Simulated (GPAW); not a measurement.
**Core-hole calculation of the V K edge in VInO4 (Cmcm)**

How does the V K edge of VInO4 (Cmcm) move when the bonds are compressed or stretched?

Calculated with GPAW 26.7.0; X-ray absorption from dipole matrix elements to empty bands, plane-wave PAW LDA+U.

**1. The starting structure**

It takes space group Cmcm (No. 63, orthorhombic). The conventional cell has a = 5.765 Å, b = 8.542 Å, c = 6.592 Å, α = 90.00°, β = 90.00°, γ = 90.00°. Nearest to In lie 6 O at 2.16 Å. Nearest to V lie 4 O at 1.67 to 1.79 Å. Nearest to O lie 1 V at 1.79 Å and 2 In at 2.16 Å. Nearest to O lie 1 V at 1.67 Å and 1 In at 2.16 Å. Farther neighbours and most contacts between anions are not listed.

Structure file:

```cif
data_structure
_symmetry_space_group_name_H-M 'P 1'
_symmetry_Int_Tables_number 1
_cell_length_a 5.1527
_cell_length_b 5.1527
_cell_length_c 6.5920
_cell_angle_alpha 90.000
_cell_angle_beta 90.000
_cell_angle_gamma 111.969
_cell_volume 162.31
loop_
_atom_site_label
_atom_site_type_symbol
_atom_site_fract_x
_atom_site_fract_y
_atom_site_fract_z
_atom_site_occupancy
In1 In 0.00000 0.00000 0.50000 1
In2 In 0.00000 0.00000 0.00000 1
V3 V 0.36258 0.63742 0.75000 1
V4 V 0.63742 0.36258 0.25000 1
O5 O 0.26200 0.21940 0.25000 1
O6 O 0.73800 0.78060 0.75000 1
O7 O 0.21940 0.26200 0.75000 1
O8 O 0.78060 0.73800 0.25000 1
O9 O 0.74970 0.25030 0.45660 1
O10 O 0.25030 0.74970 0.95660 1
O11 O 0.25030 0.74970 0.54340 1
O12 O 0.74970 0.25030 0.04340 1
```

**2. The field without a hole**

The ground state comes first: it tells whether the system has a gap, which decides how the excited electron is treated.

The input, scf.py:

```python
import numpy as np
from ase import Atoms
from ase.parallel import parprint, paropen
from gpaw import GPAW, PW, FermiDirac, Mixer, MixerDif, setup_paths
from gpaw.test import gen
setup_paths.insert(0, '.')
gen('V', name='nch1s', xcname='LDA', corehole=(1, 0, 0), write_xml=True)
from gpaw.mpi import world
world.barrier()

atoms = Atoms('In2V2O8',
    cell=[[2.8825, -4.271, 0],
     [2.8825, 4.271, 0],
     [0, 0, 6.592]],
    scaled_positions=[[0, 0, 0.5],
     [0, 0, 0],
     [0.36258, 0.63742, 0.75],
     [0.63742, 0.36258, 0.25],
     [0.262, 0.2194, 0.25],
     [0.738, 0.7806, 0.75],
     [0.2194, 0.262, 0.75],
     [0.7806, 0.738, 0.25],
     [0.7497, 0.2503, 0.4566],
     [0.2503, 0.7497, 0.9566],
     [0.2503, 0.7497, 0.5434],
     [0.7497, 0.2503, 0.0434]],
    magmoms=[0.0, 0.0, 2.0, -2.0, 0.0, 0.0, 0.0, 0.0, 0.0, 0.0, 0.0, 0.0],
    pbc=True)
atoms.calc = calc = GPAW(legacy_gpaw=True, mode=PW(500, force_complex_dtype=True), xc='LDA', setups={'V': ':d,4', 2: 'nch1s:d,4'},
    kpts={'size': (3, 3, 2), 'gamma': True}, occupations=FermiDirac(0.05),
    charge=0, mixer=MixerDif(0.05, 8, 50), maxiter=150,
    convergence={'density': 0.0001, 'eigenstates': 1e-6}, txt='scf.txt')
energy = atoms.get_potential_energy() + calc.get_reference_energy()
ef = calc.get_fermi_level()
out = dict(energy=energy, fermi=ef, forces=atoms.get_forces().tolist(), magmoms=atoms.get_magnetic_moments().tolist())
parprint(f'all-electron energy {energy:.4f} eV, Fermi level {ef:.4f} eV')
ev = np.array([[calc.get_eigenvalues(k, s) for k in range(len(calc.get_ibz_k_points()))] for s in range(calc.get_number_of_spins())])
out['homo'], out['lumo'], out['counts'] = ev[ev < ef].max(), ev[ev > ef].min(), sorted(set((ev < ef).sum((0, 2)).tolist()))
out['filled'] = (ev[:, 0] < ef).sum(1).tolist()
import json
with paropen('out.json', 'w') as f:
    json.dump(out, f)
```

Started as:

```bash
$ OMP_NUM_THREADS=1 mpirun -n 4 gpaw python scf.py
```

Numbers of over 12 decimals in the logs are rounded to 6 here.

The log of the run:

```text
Input parameters:
  convergence: {density: 0.0001,
                eigenstates: 1e-06}
  kpts: {gamma: True,
         size: (3, 3, 2)}
  maxiter: 150
  mixer: {backend: pulay,
          beta: 0.05,
          method: difference,
          nmaxold: 8,
          weight: 50}
  mode: {ecut: 500.0,
         force_complex_dtype: True,
         name: pw}
  occupations: {fixmagmom: False,
                name: fermi-dirac,
                width: 0.05}
  setups: {2: nch1s:d,4,
           V: :d,4}

Initialize ...

[... PAW data sets ...]

Reference energy: -387427.049059  # eV

Spin-polarized calculation.
Initial magnetic moment: 0.000000

[... convergence settings ...]
Symmetries present (total): 2
  [... symmetry matrices ...]

18 k-points: 3 x 3 x 2 Monkhorst-Pack grid + [0.000000,0.000000,1/4]
8 k-points in the irreducible part of the Brillouin zone
       k-points in crystal coordinates                weights
   0:     0.00000000    0.00000000    0.00000000          1/18
   1:     0.00000000    0.00000000    0.50000000          1/18
   2:     0.33333333   -0.33333333    0.00000000          2/18
   3:     0.33333333   -0.33333333    0.50000000          2/18
   4:     0.33333333    0.00000000    0.00000000          4/18
   5:     0.33333333    0.00000000    0.50000000          4/18
   6:     0.33333333    0.33333333    0.00000000          2/18
   7:     0.33333333    0.33333333    0.50000000          2/18

Wave functions: Plane wave expansion
  Cutoff energy: 500.000 eV
  Number of coefficients (min, max): 4094, 4145
  Pulay-stress correction: 0.000000 eV/Ang^3 (de/decut=0.000000)
  Using FFTW library
  Wavefunction extrapolation:
    Improved wavefunction reuse through dual PAW basis

Occupation numbers: Fermi-Dirac:
  width: 0.0500  # eV

Eigensolver
   Davidson(niter=2)

Densities:
  Coarse grid: 27*27*35 grid
  Fine grid: 54*54*70 grid
  Total Charge: 0.000000

Density mixing:
  Method: difference
  Backend: pulay
  Linear mixing parameter: 0.05
  old densities: 8
  Width of damping distribution: 1.1
  Damping of long wavelength oscillations: 50

[... Hamiltonian set-up ...]
Number of atoms: 12
Number of atomic orbitals: 76
Number of bands in calculation: 64
Number of valence electrons: 100
Bands to converge: occupied

... initialized

Initializing position-dependent things.

Density initialized from atomic densities
Creating initial wave functions:
  64 bands from LCAO basis set

                 O

                V
            O    O  O

         In
              O
            O      O
               V
         In
              O

Atomic positions and initial magnetic moments

Positions:
   0 In     0.000000    0.000000    3.296000    ( 0.0000,  0.0000,  0.0000)
   1 In     0.000000    0.000000    0.000000    ( 0.0000,  0.0000,  0.0000)
   2 V      2.882500    1.173842    4.944000    ( 0.0000,  0.0000,  2.0000)
   3 V      2.882500   -1.173842    1.648000    ( 0.0000,  0.0000, -2.0000)
   4 O      1.387636   -0.181945    1.648000    ( 0.0000,  0.0000,  0.0000)
   5 O      4.377364    0.181945    4.944000    ( 0.0000,  0.0000,  0.0000)
   6 O      1.387636    0.181945    4.944000    ( 0.0000,  0.0000,  0.0000)
   7 O      4.377364   -0.181945    1.648000    ( 0.0000,  0.0000,  0.0000)
   8 O      2.882500   -2.132937    3.009907    ( 0.0000,  0.0000,  0.0000)
   9 O      2.882500    2.132937    6.305907    ( 0.0000,  0.0000,  0.0000)
  10 O      2.882500    2.132937    3.582093    ( 0.0000,  0.0000,  0.0000)
  11 O      2.882500   -2.132937    0.286093    ( 0.0000,  0.0000,  0.0000)

Unit cell:
           periodic     x           y           z      points  spacing
  1. axis:    yes    2.882500   -4.271000    0.000000    27     0.1770
  2. axis:    yes    2.882500    4.271000    0.000000    27     0.1770
  3. axis:    yes    0.000000    0.000000    6.592000    35     0.1883

  Lengths:   5.152693   5.152693   6.592000
[...]
iter:  19   -86.245301c  -3.85  -3.28    +0.0000
iter:  20   -86.244415c  -4.42  -3.04    +0.0000
iter:  21   -86.244484c  -5.08  -3.76    +0.0000
iter:  22   -86.244528c  -4.89  -3.67    +0.0000
iter:  23   -86.244519c  -6.34c -3.66    +0.0000
iter:  24   -86.244484c  -5.91  -3.76    +0.0000
iter:  25   -86.244484c  -6.91c -4.58c   +0.0000

Converged after 25 iterations.

Dipole moment: (-0.000000, 0.000000, 0.000000) |e|*Ang

Total magnetic moment: (0.000000, 0.000000, 0.000000)
Local magnetic moments:
   0 In ( 0.000000,  0.000000,  0.000000)
   1 In ( 0.000000,  0.000000,  0.000000)
   2 V  ( 0.000000,  0.000000,  0.000004)
   3 V  ( 0.000000,  0.000000, -0.000004)
   4 O  ( 0.000000,  0.000000,  0.000000)
   5 O  ( 0.000000,  0.000000, -0.000000)
   6 O  ( 0.000000,  0.000000, -0.000000)
   7 O  ( 0.000000,  0.000000,  0.000000)
   8 O  ( 0.000000,  0.000000,  0.000001)
   9 O  ( 0.000000,  0.000000, -0.000001)
  10 O  ( 0.000000,  0.000000, -0.000001)
  11 O  ( 0.000000,  0.000000,  0.000001)

Energy contributions relative to reference atoms: (reference = -387427.049059)

Kinetic:        +78.611283
Potential:      -86.392401
External:        +0.000000
XC:             -78.277829
Entropy (-ST):   -0.000000
Local:           -0.185536
SIC:             +0.000000
--------------------------
Free energy:    -86.244484
Extrapolated:   -86.244484

Spin contamination: 0.000008 electrons
Showing only first 2 kpts
                      Up                     Down
 Kpt  Band  Eigenvalues  Occupancy  Eigenvalues  Occupancy
  0    48      2.00957    1.00000      2.00957    1.00000
  0    49      2.21635    1.00000      2.21635    1.00000
  0    50      5.84709    0.00000      5.84709    0.00000
  0    51      5.92803    0.00000      5.92803    0.00000

  1    48      2.07826    1.00000      2.07826    1.00000
  1    49      2.07828    1.00000      2.07828    1.00000
  1    50      6.08680    0.00000      6.08680    0.00000
  1    51      6.08681    0.00000      6.08681    0.00000

Fermi level: 3.53364

Gap: 3.248 eV
Transition (v -> c):
  (s=1, k=0, n=49, [0.00, 0.00, 0.00]) -> (s=0, k=6, n=50, [0.33, 0.33, 0.00])
Direct/indirect transitions are different
Direct gap: 3.384 eV
Transition at: (s=1->0, k=2, n=49, [0.33, -0.33, 0.00])

Forces in eV/Ang:
  0 In    0.00000   -0.00000    0.00000
  1 In    0.00000   -0.00000   -0.00000
  2 V     0.00000    0.34050   -0.00026
  3 V     0.00000   -0.34050    0.00026
  4 O     0.26997   -0.33749    0.00743
  5 O    -0.26997    0.33749   -0.00743
  6 O     0.26997    0.33749   -0.00743
  7 O    -0.26997   -0.33749    0.00743
  8 O     0.00000    0.15830   -0.57954
  9 O     0.00000   -0.15814   -0.58698
 10 O     0.00000   -0.15830    0.57954
 11 O     0.00000    0.15814    0.58698
Scalar-relativistic atomic LDA calculation for V (Vanadium, Z=23)
Core hole in 1s state (1s occupation: 2.0)
600 radial gridpoints.
|------------------------------------------------|
|------------------------------------------------|
[... the atom generator's iteration count ...]

Energy contributions:
-------------------------
Kinetic:     +955.029371
XC:           -43.122236
Potential:  -1858.849044
-------------------------
Total:       -946.941909

state      eigenvalue         ekin         rmax
-----------------------------------------------
1s^2.0 :  -196.597232   257.919670        0.044
2s^2.0 :   -22.085145    45.302139        0.256
2p^6.0 :   -18.478769    44.150141        0.208
3s^2.0 :    -2.565793     9.552670        0.820
3p^6.0 :    -1.615533     8.189495        0.844
3d^3.0 :    -0.197746     4.508086        0.888
4s^2.0 :    -0.178072     0.959169        2.730
4p^0.0 :    -0.056085     0.492748        3.640
-----------------------------------------------
(units: Bohr and Hartree)

Generating PAW setup
Kinetic energy of the core from tauc = 876.584188
Cutoffs:
rc(s)=2.370
rc(p)=2.420
rc(d)=2.210
rc(vbar)=2.310
rc(comp)=2.240
rc(nct)=2.420

Kinetic energy of the core states: 871.344464
Charge: 0.0
Core electrons: 10.0
Valence electrons: 13.0
Pseudo-core charge: 0.000000
Shape function alpha=1.993
Pseudo-electron charge 4.828295
state    eigenvalue         norm
--------------------------------
3s(2) :    -2.565793     0.236428
4s(2) :    -0.178072     1.003464
3p(6) :    -1.615533     0.171625
4p(0) :    -0.056085     0.989693
3d(3) :    -0.197746     0.439587
*d    :     0.802254
--------------------------------

Diagonalizing with gridspacing h=0.050

state   all-electron     PAW
-------------------------------
3s:      -2.565793    -2.566150
3p:      -1.615533    -1.616425
3d:      -0.197746    -0.198316
*f:                    0.067119
-------------------------------
all-electron energy -387513.2935 eV, Fermi level 3.5336 eV
```

It took 55 s on 4 MPI ranks of Arm Neoverse V1, shared host; peak memory 0.35 GiB; 3.7 min of CPU time.

The mesh shows a gap of 3.25 eV, so the hole is first treated in a charged cell, without the excited electron.

**3. Reference energy of the cell**

The photon energy needs a difference of total energies, so the cell and mesh of the coming hole run are first run without a hole.

Edit scf.py of step 2 so:

```diff
@@ -29,3 +29,3 @@
 atoms.calc = calc = GPAW(legacy_gpaw=True, mode=PW(500, force_complex_dtype=True), xc='LDA', setups={'V': ':d,4', 2: 'nch1s:d,4'},
-    kpts={'size': (3, 3, 2), 'gamma': True}, occupations=FermiDirac(0.05),
+    kpts={'size': (3, 3, 3), 'gamma': True}, occupations=FermiDirac(0.02),
     charge=0, mixer=MixerDif(0.05, 8, 50), maxiter=150,
```

The log of the run:

```text
Input parameters:
  convergence: {density: 0.0001,
                eigenstates: 1e-06}
  kpts: {gamma: True,
         size: (3, 3, 3)}
  maxiter: 150
  mixer: {backend: pulay,
          beta: 0.05,
          method: difference,
          nmaxold: 8,
          weight: 50}
  mode: {ecut: 500.0,
         force_complex_dtype: True,
         name: pw}
  occupations: {fixmagmom: False,
                name: fermi-dirac,
[...]
4s(2) :    -0.178072     1.003464
3p(6) :    -1.615533     0.171625
4p(0) :    -0.056085     0.989693
3d(3) :    -0.197746     0.439587
*d    :     0.802254
--------------------------------

Diagonalizing with gridspacing h=0.050

state   all-electron     PAW
-------------------------------
3s:      -2.565793    -2.566150
3p:      -1.615533    -1.616425
3d:      -0.197746    -0.198316
*f:                    0.067119
-------------------------------
all-electron energy -387513.2895 eV, Fermi level 2.8564 eV
[key lines of the parts left out:]
Converged after 25 iterations.
Dipole moment: (0.000000, 0.000000, -0.000000) |e|*Ang
Free energy:    -86.240489
Fermi level: 2.85642
```

Run time: 70 s. Hardware: 4 MPI ranks; peak memory 0.3 GiB; 4.7 min of CPU time.

Reference energy: -387513.290 eV with the cores included.

(Part 1 of 3 ends here.)

[Banner, clock and machine lines of the logs are left out without a mark of their own.]

[Logs are printed without paths, hosts, clocks, repeated set-up lines and the standing remarks that a program may print on its own settings, such as how far it seeks lower states.]

[Hosts, paths, dates, database ids (printed as entryN), source tags and the programs' standing remarks are cut or masked in the printed files.]

[Lists of maxima count a maximum above −3 eV only where it reaches 4 % of the highest in the window and stands out from its surroundings by 2 % of it (1.5 % where it reaches 55 %); shoulders and weaker maxima are passed over, and of the rest the first, up to two pre-edge ones and the few strongest are named.]
